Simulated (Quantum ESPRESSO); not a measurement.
# Calculated records

Core-hole calculation of the Al L₃ edge in AlBiO3 (R3c). The structure is trigonal, space group R3c (No. 161). The conventional cell has a = 5.375 Å, b = 5.375 Å, c = 13.393 Å, α = 90.00°, β = 90.00°, γ = 120.00°. Nearest to Bi lie 6 O at 2.25 to 2.60 Å. Al has 6 O at 1.85 to 2.00 Å nearest. O has 2 Al at 1.85 to 2.00 Å and 2 Bi at 2.25 to 2.60 Å nearest. Farther neighbours and most contacts between anions are not listed. The calculation used X-ray absorption near-edge structure, plane-wave PAW PBEsol, one-electron final states by a Lanczos continued fraction (and 2 further levels or steps) in Quantum ESPRESSO 7.5, with absorber element Al, edge L3, core hole FCH, operator dipole, 6×6×6 k-mesh, broadening Lorentzian half width 0.4 eV, core width tabulated 0.004 eV, cutoff 47 Ry, hole distance 5.375 Å in one of its runs. The absorber and edge are Al L₃, atom 3 of the ground-state input (counted from 1) and the surroundings are 3 O at 1.85 Å and 3 O at 2.00 Å (distorted octahedral, site symmetry 3). The highest intensity below 16 eV is 15.5 eV above the zero, height 1.53. The photon energy of the zero, with the added terms is 74.6 eV (raw 75.5 eV; uncertain by a few eV). The Al L₃ edge of atom 3, with 3 O at 1.85 Å and 3 O at 2.00 Å (distorted octahedral, site symmetry 3), has its highest intensity of the first 16 eV at 15.5 eV above the zero, near 90 eV in photon energy (uncertain by a few eV), 1.5 times the mean level of the first 20 eV (Lorentzian half width 0.4 eV). With each curve scaled to its own mean, the area from −2 to 6 eV with the hole is 1.9 against 1.9, and the centre of weight from −1 to 20 eV moves by -0.0 eV (first and strongest maxima below 20 eV: 3.3 eV (0.56), 15.5 eV (1.48), 18.3 eV (2.02) and 19.1 eV (1.97) without the hole, 3.0 eV (0.50), 15.5 eV (1.53), 17.6 eV (1.84) and 19.3 eV (1.78) with it), a small effect on these measures. Only the L₃ part is meant: spin–orbit coupling of the core level isn't computed and the L₂ copy isn't added. The holes are only 5.4 Å apart, so the shape is probably not converged with cell size; no larger cell was run here. The structure is a published determination, not relaxed.

Wall times in the study that this comes from, which may hold more runs than are used here (PBEsol, AlBiO3, 10 atoms), on shared hosts:

| program | run | k-mesh | cutoff | core hole | hardware | runs | wall time |
| --- | --- | --- | --- | --- | --- | --- | --- |
| Quantum ESPRESSO's pw.x | SCF | 6×6×6 | 47 Ry | – | 4 MPI ranks of Intel Xeon Platinum 8488C (Sapphire Rapids) | 1 | 59 s |
| Quantum ESPRESSO's xspectra.x | absorption spectrum | 5×5×5 | 47 Ry | – | 4 MPI ranks of Intel Xeon Platinum 8488C (Sapphire Rapids) | 1 | 6.3 min |
| Quantum ESPRESSO's xspectra.x | a stored spectrum broadened anew | 5×5×5 | 47 Ry | – | 1 thread of Intel Xeon Platinum 8488C (Sapphire Rapids) | 1 | 18 s |
| Quantum ESPRESSO's pw.x | SCF | 5×5×5 | 47 Ry | – | 4 MPI ranks of Intel Xeon Platinum 8488C (Sapphire Rapids) | 1 | 70 s |
| Quantum ESPRESSO's ld1.x | pseudopotential | – | – | FCH | 1 thread of Intel Xeon Platinum 8488C (Sapphire Rapids) | 1 | 0.84 s |
| Quantum ESPRESSO's pw.x | SCF | 5×5×5 | 47 Ry | FCH | 4 MPI ranks of Intel Xeon Platinum 8488C (Sapphire Rapids) | 1 | 1.7 min |
| Quantum ESPRESSO's xspectra.x | absorption spectrum | 6×6×6 | 47 Ry | FCH | 4 MPI ranks of Intel Xeon Platinum 8488C (Sapphire Rapids) | 1 | 15 min |
| Quantum ESPRESSO's xspectra.x | a stored spectrum broadened anew | 6×6×6 | 47 Ry | FCH | 1 thread of Intel Xeon Platinum 8488C (Sapphire Rapids) | 2 | 25 s each |
| Quantum ESPRESSO's xspectra.x | absorption spectrum (altered settings) | 3×3×3 | 47 Ry | FCH | 4 MPI ranks of Intel Xeon Platinum 8488C (Sapphire Rapids) | 1 | 1.8 min |
| Quantum ESPRESSO's pw.x | SCF | 5×5×5 | 47 Ry | XCH | 4 MPI ranks of Intel Xeon Platinum 8488C (Sapphire Rapids) | 1 | 64 s |
| Quantum ESPRESSO's xspectra.x | absorption spectrum | 6×6×6 | 47 Ry | XCH | 4 MPI ranks of Intel Xeon Platinum 8488C (Sapphire Rapids) | 1 | 10 min |
| Quantum ESPRESSO's ld1.x | pseudopotential | – | – | HCH | 1 thread of Intel Xeon Platinum 8488C (Sapphire Rapids) | 1 | 0.87 s |
| Quantum ESPRESSO's pw.x | SCF | 5×5×5 | 47 Ry | HCH | 4 MPI ranks of Intel Xeon Platinum 8488C (Sapphire Rapids) | 1 | 44 s |

Each time is that of one step. Some steps read the files of earlier runs, which need not all be listed here.

[Hosts, paths, dates, database ids (printed as entryN), source tags and the programs' standing remarks are cut or masked in the printed files.]

[Lists of maxima count a maximum above −3 eV only where it reaches 4 % of the highest in the window and stands out from its surroundings by 2 % of it (1.5 % where it reaches 55 %); shoulders and weaker maxima are passed over, and of the rest the first, up to two pre-edge ones and the few strongest are named.]
